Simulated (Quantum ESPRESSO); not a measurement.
Records of electronic-structure calculations.

```cif
data_naf
_symmetry_space_group_name_H-M 'Fm-3m'
_symmetry_Int_Tables_number 225
_cell_length_a 4.6400
_cell_length_b 4.6400
_cell_length_c 4.6400
_cell_angle_alpha 90.000
_cell_angle_beta 90.000
_cell_angle_gamma 90.000
_cell_volume 99.90
loop_
_atom_site_label
_atom_site_type_symbol
_atom_site_symmetry_multiplicity
_atom_site_Wyckoff_symbol
_atom_site_fract_x
_atom_site_fract_y
_atom_site_fract_z
_atom_site_occupancy
Na1 Na 4 a 0.00000 0.00000 0.00000 1
F1 F 4 b 0.50000 0.00000 0.00000 1
_calc_subject 'Optical response of NaF (Villiaumite)'
_calc_method 'DFT, PBE, plane waves with norm-conserving potentials (PseudoDojo), scalar-relativistic, independent-particle optical response without local fields and without the non-local commutator (and 2 further levels or steps)'
_calc_program 'Quantum ESPRESSO 7.5'
_calc_settings_of_one_run 'response mesh 13×13×13, line width 0.4 eV, cutoff 90 Ry'
_calc_cost '4 runs, 3.6 min in all on 4 MPI ranks of Arm Neoverse V2, shared host (the runs of this entry)'
_calc_notes 'Excitons and phonon-assisted transitions are missing, and so are local fields; PBE gaps are as a rule too small, which pulls the onset down and ε∞ up. epsilon.x leaves out the commutator of the non-local potential, so its intensities are off, as a rule too high.'
_calc_electronic_dielectric_constant_eps_infinity_mean_over_x_y_and_z_by_symmetry_where_fewer_were_run_independent_particles '2.22'
_calc_main_peak_of_im_epsilon_first_axis '13.9 eV'
```

[Machine, clock, banner and «Message from routine» lines are left out of the logs.]

[Logs are printed without paths, hosts, clocks, repeated set-up lines and the standing remarks that a program may print on its own settings, such as how far it seeks lower states.]

[Hosts, paths, dates, database ids (printed as entryN), source tags and the programs' standing remarks are cut or masked in the printed files.]
